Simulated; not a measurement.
## Magnetic state of YMgNi4 from several starts

Aim: find out whether YMgNi4 carries moments, and which collinear order costs least.

Program: an electronic-structure code. Level of theory: PBEsol; plane-wave spin-polarised DFT, collinear, default PAW files, self-consistent single point. Results are calculated unless marked as measured.

### Step 1. The starting structure

It takes space group F-43m (No. 216, cubic). The conventional cell has a = 6.942 Å, b = 6.942 Å, c = 6.942 Å, α = 90.00°, β = 90.00°, γ = 90.00°. Nearest to Y lie 12 Ni at 2.88 Å and 4 Mg at 3.01 Å. Nearest to Mg lie 12 Ni at 2.88 Å and 4 Y at 3.01 Å. Nearest to Ni lie 6 Ni at 2.42 to 2.48 Å and 3 Mg at 2.88 Å and 3 Y at 2.88 Å. Farther neighbours are not listed.

Structure file:

```
Y Mg Ni
1.0
     0.00000    3.47124    3.47124
     3.47124    0.00000    3.47124
     3.47124    3.47124    0.00000
Y Mg Ni
1 1 4
Cartesian
  0.0000 0.0000 0.0000
  1.7356 1.7356 1.7356
  4.3283 4.3283 4.3283
  2.6142 2.6142 4.3283
  4.3283 2.6142 2.6142
  2.6142 4.3283 2.6142
```

### Step 2. Order 1, typed as ferro ++++

The density is converged from the given moments; the state reached depends on that start.

All moments start parallel, the simplest order.

Contents of input.yaml:

```yaml
crystal:
  lattice:
    - [0.0, 3.4712388964, 3.4712388964]
    - [3.4712388964, 0.0, 3.4712388964]
    - [3.4712388964, 3.4712388964, 0.0]
  atoms:
    - { symbol: "Y", position: [0.0, 0.0, 0.0] }
    - { symbol: Mg, position: [0.25, 0.25, 0.25] }
    - { symbol: Ni, position: [0.62345043, 0.62345043, 0.62345043], spin: 1.0 }
    - { symbol: Ni, position: [0.62345043, 0.62345043, 0.1296487], spin: 1.0 }
    - { symbol: Ni, position: [0.1296487, 0.62345043, 0.62345043], spin: 1.0 }
    - { symbol: Ni, position: [0.62345043, 0.1296487, 0.62345043], spin: 1.0 }
magnetization:
  spin_polarized: true
kpoints:
  mp_grid: { grid: [8, 8, 8] }
hamiltonian:
  xc: pbesol
scf:
  occupations: { method: fermi_dirac, width: 0.1 }
checkpoint:
  write: ground.run
  compress: false
  write_wavefunctions: false
  write_every: 100000
output:
  write_density: true
  write_potential: true
  elf: true
  volumetric_format: npy
```

Run with:

```console
dft run input.yaml --threads 4 --pin off --max-ram 8192MiB --backend cpu --events-out ev --progress --plain --runs-dir out
```

Numbers of over 12 decimals in the logs are rounded to 6 here.

The log of the run:

```text
Engine: dft, aarch64-unknown-linux-gnu
Pseudopotentials: kind: paw
Pseudopotential: Y, paw, valence charge 11, recommended cutoff 420 eV (normal), Y.paw
Pseudopotential: Mg, paw, valence charge 10, recommended cutoff 420 eV (normal), Mg.paw
Pseudopotential: Ni, paw, valence charge 18, recommended cutoff 420 eV (normal), Ni.paw
Functional definition: PBEsol
  exchange = pbesol_x
  correlation = pbesol_c
Crystal: 6 atoms, lattice volume = 83.653 Å³
Basis set: ecut = 420 eV, 1639 PW (Γ)
Bands: 59, of which v1, the nominal top of the filled ones, is band 47 counted from 1 (46 counted from 0)
Symmetry: 24 space group operations
Space group: F-43m (ITA 216), of the structure as read, at distance tolerance 4.4e-5 Å
Magnetic group: BNS 216.74 (UNI 1576), of the structure as read, at distance tolerance 4.4e-5 Å
k-points: 29 of 512 (time reversal used)
Non-local potential: Y, projectors of the file, l = 0: 3, l = 1: 2, l = 2: 2, l = 3: 1
Non-local potential: Mg, projectors of the file, l = 0: 3, l = 1: 2, l = 2: 1
Non-local potential: Ni, projectors of the file, l = 0: 3, l = 1: 2, l = 2: 3, l = 3: 1
PAW form: soft (Blöchl's): semilocal exchange-correlation on the pseudo side does not see the compensation charge
PAW frozen core: Y, regenerated for the run's functional, and the local potential with it (the file was generated under x = pbe(κ = 0.804, μ = 0.219515), c = pbe(β = 0.066725))
PAW frozen core: Mg, regenerated for the run's functional, and the local potential with it (the file was generated under x = pbe(κ = 0.804, μ = 0.219515), c = pbe(β = 0.066725))
PAW frozen core: Ni, regenerated for the run's functional, and the local potential with it (the file was generated under x = pbe(κ = 0.804, μ = 0.219515), c = pbe(β = 0.066725))
PAW one-centre angular grid: Y, 590 points (default); XC on 64 Gauss nodes
PAW one-centre angular grid: Mg, 110 points (default); XC on 64 Gauss nodes
PAW one-centre angular grid: Ni, 590 points (default); XC on 64 Gauss nodes
Initial density: superposition of atomic densities (chi_scale 0.1, normalization cell, long waves kept (reshape's long-wave potential 0.00 eV rms))
Starting moments: Σ|m| = 4 μB on 4 of 6 sites
Initial wavefunctions: pseudopotential atomic-orbital guess
Functional: x = pbesol(κ = 0.804, μ = 0.123457), c = pbesol(β = 0.046)
SCF iter   1: F=—  HF=-28930.940402 eV  |F-HF|=—  |Δ(HF+E_count)|=         —  Δρ=1.42e-1 (↑1.42e-1 ↓3.82e-2)  dr2=1.70e1  dr2_m=2.61e0  M=1.403 μB ∫|m|=1.700 μB  β_m=0.30  ethr=3.10e-3  ⟨swp⟩=5.8  Hψ=10764  notcnv=0  defer=22
Mixer restart at iter 1: flushing history
preconditioner: auto → Kerker (q_TF=auto, 2.777 Å⁻¹)  [metal: Δε(μ)=0.005 eV  Ē_g=8.810 eV  σ=0.100 eV  W_gap=0.01  n_scr=26 (ndim 8)  ℏωp=29.0 eV  f_vac=0.000  D(μ)=6.85/eV (n_scr^D=64)]
spin=Collinear: Kerker preconditioning applied to the charge; magnetization (m = ρ↑ − ρ↓) channel mixes plain (no charge-response kernel on spin).
SCF iter   2: F=—  HF=-28924.911735 eV  |F-HF|=—  |Δ(HF+E_count)|=    6.03e0  Δρ=7.08e-2 (↑4.19e-2 ↓7.08e-2)  dr2=7.82e-1  dr2_m=2.29e0  M=0.900 μB ∫|m|=1.194 μB  β_m=0.32  ethr=3.10e-3  ⟨swp⟩=3.0  Hψ=7156  notcnv=0  defer=132
SCF iter   3: F=—  HF=-28926.594455 eV  |F-HF|=—  |Δ(HF+E_count)|=    1.68e0  Δρ=5.40e-2 (↑3.62e-2 ↓5.40e-2)  dr2=5.51e-1  dr2_m=1.50e0  M=0.702 μB ∫|m|=0.962 μB  β_m=0.33  ethr=8.41e-4  ⟨swp⟩=2.1  Hψ=5680  notcnv=0  defer=184
SCF iter   4: F=—  HF=-28928.733111 eV  |F-HF|=—  |Δ(HF+E_count)|=    2.14e0  Δρ=4.23e-2 (↑1.12e-2 ↓4.23e-2)  dr2=1.09e0  dr2_m=5.12e-1  M=0.358 μB ∫|m|=0.537 μB  β_m=0.62  ethr=5.92e-4  ⟨swp⟩=2.3  Hψ=5145  notcnv=0  defer=183
SCF iter   5: F=—  HF=-28929.402187 eV  |F-HF|=—  |Δ(HF+E_count)|=   6.69e-1  Δρ=9.65e-3 (↑9.65e-3 ↓5.73e-3)  dr2=1.01e-1  dr2_m=3.92e-3  M=0.032 μB ∫|m|=0.066 μB  β_m=0.81  ethr=5.92e-4  ⟨swp⟩=3.0  Hψ=6417  notcnv=0  defer=205
SCF iter   6: F=—  HF=-28929.416194 eV  |F-HF|=—  |Δ(HF+E_count)|=   1.40e-2  Δρ=7.57e-3 (↑5.84e-3 ↓7.57e-3)  dr2=9.27e-2  dr2_m=7.91e-4  M=-0.009 μB ∫|m|=0.010 μB  β_m=0.91  ethr=1.09e-4  ⟨swp⟩=3.1  Hψ=5610  notcnv=0  defer=216
SCF iter   7: F=—  HF=-28929.435222 eV  |F-HF|=—  |Δ(HF+E_count)|=   1.90e-2  Δρ=1.11e-3 (↑5.04e-4 ↓1.11e-3)  dr2=2.42e-3  dr2_m=1.60e-4  M=-0.004 μB ∫|m|=0.004 μB  β_m=0.95  ethr=9.97e-5  ⟨swp⟩=2.0  Hψ=5101  notcnv=0  defer=216
SCF iter   8: F=—  HF=-28929.435398 eV  |F-HF|=—  |Δ(HF+E_count)|=   1.76e-4  Δρ=3.39e-4 (↑2.16e-4 ↓3.39e-4)  dr2=1.36e-4  dr2_m=4.41e-5  M=0.003 μB ∫|m|=0.004 μB  β_m=0.98  ethr=2.60e-6  ⟨swp⟩=2.0  Hψ=4701  notcnv=0  defer=216
SCF iter   9: F=—  HF=-28929.435395 eV  |F-HF|=—  |Δ(HF+E_count)|=   3.37e-6  Δρ=1.15e-4 (↑5.09e-5 ↓1.15e-4)  dr2=1.86e-5  dr2_m=1.05e-6  M=-0.001 μB ∫|m|=0.001 μB  β_m=0.99  ethr=1.47e-7  ⟨swp⟩=2.0  Hψ=5132  notcnv=0  defer=216
SCF iter  10: F=—  HF=-28929.435391 eV  |F-HF|=—  |Δ(HF+E_count)|=   3.70e-6  Δρ=4.57e-5 (↑4.57e-5 ↓1.79e-5)  dr2=2.66e-6  dr2_m=1.79e-7  M=-0.000 μB ∫|m|=0.001 μB  β_m=0.93  ethr=2.00e-8  ⟨swp⟩=2.0  Hψ=5814  notcnv=0  defer=216
SCF iter  11: F=—  HF=-28929.435391 eV  |F-HF|=—  |Δ(HF+E_count)|=   3.01e-8  Δρ=3.06e-5 (↑3.06e-5 ↓2.36e-5)  dr2=2.12e-6  dr2_m=1.07e-8  M=-0.000 μB ∫|m|=0.000 μB  β_m=0.97  ethr=2.86e-9  ⟨swp⟩=2.0  Hψ=3799  notcnv=0  defer=216
SCF iter  12: F=—  HF=-28929.435391 eV  |F-HF|=—  |Δ(HF+E_count)|=   8.84e-9  Δρ=1.66e-5 (↑1.66e-5 ↓1.26e-5)  dr2=5.38e-7  dr2_m=3.14e-9  M=-0.000 μB ∫|m|=0.000 μB  β_m=0.85  ethr=2.27e-9  ⟨swp⟩=1.0  Hψ=3422  notcnv=0  defer=216
SCF iter  13: F=—  HF=-28929.435391 eV  |F-HF|=—  |Δ(HF+E_count)|=   5.50e-8  Δρ=3.91e-6 (↑2.76e-6 ↓3.91e-6)  dr2=2.56e-8  dr2_m=2.94e-10  M=-0.000 μB ∫|m|=0.000 μB  β_m=0.76  ethr=5.79e-10  ⟨swp⟩=2.0  Hψ=4571  notcnv=0  defer=216
SCF iter  14: F=-28929.435391 eV  HF=-28929.435391 eV  |F-HF|=6.22e-9  |Δ(HF+E_count)|=   1.20e-9  Δρ=1.79e-6 (↑1.44e-6 ↓1.79e-6)  dr2=6.68e-9  dr2_m=3.04e-11  M=-0.000 μB ∫|m|=0.000 μB  ethr=2.75e-11  ⟨swp⟩=7.9  Hψ=11308  notcnv=0
SCF 1 converged in 14 iterations: F = -28929.435391 eV  dr2 = 6.68e-9
  greatest PAW one-centre occupation: 1.001 electrons in one spin orbital (limit 2), on the Ni atom at site 5 (counted from 0), in its partial waves of l = 1
WARN: the starting moments were not kept: the SCF closed with an absolute magnetisation of 2.6e-5 μB, where they sum to 4 μB in size (4 sites). That is at most 0.1 of that sum. Measured as dr2_m measures the in/out step, that magnetisation stands 3.3e-10 eV from none, at or under the dr2_threshold of 1.0e-7 eV: it is no larger than a step whose dr2_m would equal this threshold. The system may hold no moment; this SCF [...]
SCF converged after 14 iterations
Magnetization: -0.0000 μB (46.5000 up, 46.5000 down)
Absolute magnetization: 0.0000 μB (∫|ρ↑−ρ↓|, with the PAW one-centre terms)
Spin contamination: 0.0000 ħ² per cell (⟨S²⟩ above its minimum at these occupations)
Per-site moments (μB) at R_I (Å): [(1.1921112346906475e-6, 1.188619), (3.7239782482866437e-7, 1.185943), (-5.024002882688411e-6, 0.999945), (-5.024002882760797e-6, 0.999945), (-5.02400288282569e-6, 0.999945), (-5.024002882949206e-6, 0.999945)]
Free energy (F): -28929.435391 eV
Harris-Foulkes:  -28929.435391 eV  (|F-HF|=6.22e-9)
Internal energy: -28929.275155 eV  (E = F + TS)
E sigma→0 (E₀):  -28929.355273 eV
Entropy (-TS):   -0.160236 eV (-26.706 meV/atom)
Fermi energy:    14.611290 eV
--- Per-component energies (eV) ---
  E_band       = -1686.684853
  E_kinetic    = 1521.999666
  E_local      = -18576.728949  (includes V_loc(G=0)·N_el)
  E_nonlocal   = 2694.227067
  E_hartree    = 7765.475453
  E_xc         = -541.476571
  E_vxc        = -676.897457  (∫ρ·V_xc dr)
  E_paw        = -9436.776312  (= ΣΔE_a)
  E_vpaw       = -2180.251839  (= ΣTr[D̂ρ^β])
  E_aug_tail   = 0.002020  (compensation charges beyond the density's cutoff)
  E_ewald      = -12356.994320
  E_core_change = 0.996790  (= ΣΔE_core)
  E_smearing   = -0.160236  (= −TS)
  E_closure    = 0.000000  (closes the sum)
  Σ components = -28929.435391   (vs F -28929.435391, Δ=0.00e0)
--- Band table (eV; the first three rows and the last of 58) ---
  k-point 0 ↑: bands = [... 43 lower, 14.5560, 14.5560, 14.7770, 14.7770, 14.7770, 15.3246, 15.3246, 15.3368, ... 8 higher]
  k-point 1 ↑: bands = [... 43 lower, 14.1949, 14.2184, 14.7770, 14.8914, 14.8914, 15.2827, 15.7515, 15.7515, ... 8 higher]
  k-point 2 ↑: bands = [... 43 lower, 14.0267, 14.0267, 14.7769, 15.0891, 15.0891, 15.3051, 16.3266, 16.3266, ... 8 higher]
  k-point 28 ↓: bands = [... 43 lower, 13.5406, 14.0501, 14.0947, 14.4601, 14.6325, 16.3542, 17.3161, 17.3467, ... 8 higher]
```

Run time: 13 s. Hardware: 4 threads of Arm Neoverse V2, shared host; peak memory 0.53 GiB; 49 s of CPU time.

Reading the cycles: dr2 is the Hartree energy of the density residual (eV), the measure of convergence; HF is the Harris–Foulkes estimate of the energy, which meets the free energy F at convergence.

The site moment vanishes on all atoms.

The run ends non-magnetic by the rule used here (no moment over 0.15 μB; the largest is 0.000).

Valence density in the ac plane of a cell with a along [110], b along [-110] and c along [001] of the cube at fractional y = 0.000, with atoms of Y and Mg and Ni within 0.2 Å of it. It is the smooth field of the valence electrons, not physical close to the nuclei.

Ten steps, logarithmic in the rise over the least value, from '0' (0 e/Å³) to '9' (45 e/Å³), each cell a mean:
```
4420000000013444200000000134
3310000000002333100000000023
1100001100000111000011000001
0000026640000000000266400000
0000037861000000000378610000
0000026640000000000266400000
0000001200000000000012000000
0000000000000000000000000000
0000000000000000000000000000
0123210001321001232100013210
0257631015763102576310157631
1379841027995113798410279951
0268731025874102687310258741
0124310012431001243100124310
0001000000100000010000001000
0000000000000000000000000000
2200000000001222000000000012
4320000000013443200000000134
4420000000013444200000000134
```
Columns run along a (9.8 Å), rows up along c (6.9 Å), edges of the conventional cell, whose origin can differ from the input's. Atoms in or near the plane, at fractional coordinates: Y at (0.50, 0.00), Y at (0.00, 0.00), Mg at (0.75, 0.75), Mg at (0.25, 0.75), Ni at (0.88, 0.38), Ni at (0.38, 0.38), Ni at (0.62, 0.38), Ni at (0.12, 0.38).

ELF in the ac plane of a cell with a along [110], b along [-110] and c along [001] of the cube at fractional y = 0.000, with atoms of Y and Mg and Ni within 0.2 Å of it. It is the smooth field of the valence electrons, not physical close to the nuclei.

Ten even steps from '_' (0.09) to '@' (0.83), each cell a mean:
```
%%@@%%....--====--::__==@@@@%%@@%%....--====--::__==@@@@
@@%%==____..........__::##@@@@%%==____..........__::##@@
==--__________..________..====--__________..________..==
........__..------____..............__..------____......
::----::__::--::--__..----::::----::__::--::--__..----::
::------__..------__::------::------__..------__::------
::::----::____..__..----::::::::----::____..__..----::::
::::------::......------::::::::------::......------::::
----::..::::------::..::::------::..::::------::..::::--
--::........::--..........::--::........::--..........::
::..::==--....::..::==--::..::..::==--....::..::==--::..
::..==##++::..::..--##++::..::..==##++::..::..--##++::..
::..--++==::..::..--++==::..::..--++==::..::..--++==::..
--..::::::..::--....::::..::--..::::::..::--....::::..::
::::::::::::----::::..::::::::::::::::::----::::..::::::
......::----::::------............::----::::------......
##++....::--::::::--::..--####++....::--::::::--::..--##
@@@@++..::--::::--::..::%%@@@@@@++..::--::::--::..::%%@@
**@@%%....--------::__++@@##**@@%%....--------::__++@@##
```
Columns run along a (9.8 Å), rows up along c (6.9 Å), edges of the conventional cell, whose origin can differ from the input's. Atoms in or near the plane, at fractional coordinates: Y at (0.50, 0.00), Y at (0.00, 0.00), Mg at (0.75, 0.75), Mg at (0.25, 0.75), Ni at (0.88, 0.38), Ni at (0.38, 0.38), Ni at (0.62, 0.38), Ni at (0.12, 0.38).

### Step 3. Order 2, typed as antiferro ++−−

Opposed moments come next; the k mesh has the same density, so that energies compare.

input.yaml, the sections that differ from step 2:

```yaml
crystal:
  lattice:
    - [0.0, 3.4712388964, 3.4712388964]
    - [3.4712388964, 0.0, 3.4712388964]
    - [3.4712388964, 3.4712388964, 0.0]
  atoms:
    - { symbol: "Y", position: [0.0, 0.0, 0.0] }
    - { symbol: Mg, position: [0.25, 0.25, 0.25] }
    - { symbol: Ni, position: [0.62345043, 0.62345043, 0.62345043], spin: 1.0 }
    - { symbol: Ni, position: [0.62345043, 0.62345043, 0.1296487], spin: 1.0 }
    - { symbol: Ni, position: [0.1296487, 0.62345043, 0.62345043], spin: -1.0 }
    - { symbol: Ni, position: [0.62345043, 0.1296487, 0.62345043], spin: -1.0 }
# magnetization, kpoints, hamiltonian, scf, checkpoint: as in step 2
# output: removed
```

The log of the run:

```text
[...]
Crystal: 6 atoms, lattice volume = 83.653 Å³
Basis set: ecut = 420 eV, 1639 PW (Γ)
Bands: 59, of which v1, the nominal top of the filled ones, is band 47 counted from 1 (46 counted from 0)
Symmetry: 4 space group operations
[...]
k-points: 95 of 512 (time reversal used)
[...]
Starting moments: Σ|m| = 4 μB on 4 of 6 sites
Starting magnetic order: altermagnet, d-wave, planar spin-momentum locking; spin-degenerate planes through Γ normal to [1 -1 -1], [1 -1 1] of the run's lattice
[...]
SCF iter   1: F=—  HF=-28931.100513 eV  |F-HF|=—  |Δ(HF+E_count)|=         —  Δρ=1.16e-1 (↑1.16e-1 ↓1.16e-1)  dr2=1.69e1  dr2_m=4.69e0  M=-0.000 μB ∫|m|=0.936 μB  β_m=0.30  ethr=3.10e-3  ⟨swp⟩=5.7  Hψ=35422  notcnv=0  defer=162
[...]
SCF iter  15: F=-28929.435391 eV  HF=-28929.435391 eV  |F-HF|=3.77e-9  |Δ(HF+E_count)|=  1.38e-10  Δρ=1.34e-6 (↑1.33e-6 ↓1.34e-6)  dr2=4.40e-9  dr2_m=1.02e-14  M=0.000 μB ∫|m|=0.000 μB  ethr=3.20e-12  ⟨swp⟩=1.2  Hψ=27658  notcnv=0
SCF 1 converged in 15 iterations: F = -28929.435391 eV  dr2 = 4.40e-9
[...]
SCF converged after 15 iterations
Magnetization: 0.0000 μB (46.5000 up, 46.5000 down)
Absolute magnetization: 0.0000 μB (∫|ρ↑−ρ↓|, with the PAW one-centre terms)
[...]
Per-site moments (μB) at R_I (Å): [(-1.0932338510952526e-9, 1.188619), (-5.785351134598866e-10, 1.185943), (3.1406154201057833e-9, 0.999945), (3.140615316952505e-9, 0.999945), (9.49737827669182e-9, 0.999945), (9.49737791806468e-9, 0.999945)]
Free energy (F): -28929.435391 eV
[...]
Internal energy: -28929.275156 eV  (E = F + TS)
E sigma→0 (E₀):  -28929.355273 eV
Entropy (-TS):   -0.160235 eV (-26.706 meV/atom)
Fermi energy:    14.611284 eV
[...]
--- Band table (eV; the first three rows and the last of 190) ---
  k-point 0 ↑: bands = [... 43 lower, 14.5560, 14.5560, 14.7769, 14.7770, 14.7770, 15.3246, 15.3246, 15.3368, ... 8 higher]
  k-point 1 ↑: bands = [... 43 lower, 14.1949, 14.2184, 14.7769, 14.8914, 14.8914, 15.2827, 15.7515, 15.7515, ... 8 higher]
  k-point 2 ↑: bands = [... 43 lower, 14.0267, 14.0267, 14.7769, 15.0891, 15.0891, 15.3051, 16.3266, 16.3266, ... 8 higher]
  k-point 94 ↓: bands = [... 43 lower, 13.8251, 13.8277, 13.8985, 14.3627, 15.7169, 15.9872, 15.9872, 17.7057, ... 8 higher]
```

Run time: 2.2 min. Hardware: 4 threads; peak memory 1.1 GiB.

The site moment vanishes on all atoms.

The run ends non-magnetic by the rule used here (no moment over 0.15 μB; the largest is 0.000).

### Step 4. Summary of results

```
lowest state found        : non-magnetic
starts that kept a moment : 0 of 2
```

What this shows: None of the 2 starts keeps a moment, so these runs find no magnetism at this level; orders in larger cells may still exist. The runs' energies spread over under 0.001 meV an atom.

**Limits.** Only free energies at a smearing of 0.1 eV are compared; with states at the Fermi level the differences shift at zero width. Only 1 distinct collinear end states were compared; further patterns, canted and longer-period orders are not in the ranking. The cell is a computed entry of a database, at its computed volume; whether it is the phase that this substance takes at low temperature was not checked, so the results belong to this structure alone.

[Logs and program files are shortened in this print: banners, set-up blocks, solver, clock and traceback lines can be left out without a mark of their own.]

[Logs are printed without paths, hosts, clocks, repeated set-up lines and the standing remarks that a program may print on its own settings, such as how far it seeks lower states.]

[Hosts, paths, dates, database ids (printed as entryN), source tags and the programs' standing remarks are cut or masked in the printed files.]

[Where a cell is said to come from a database of computed structures, the database is the Materials Project.]
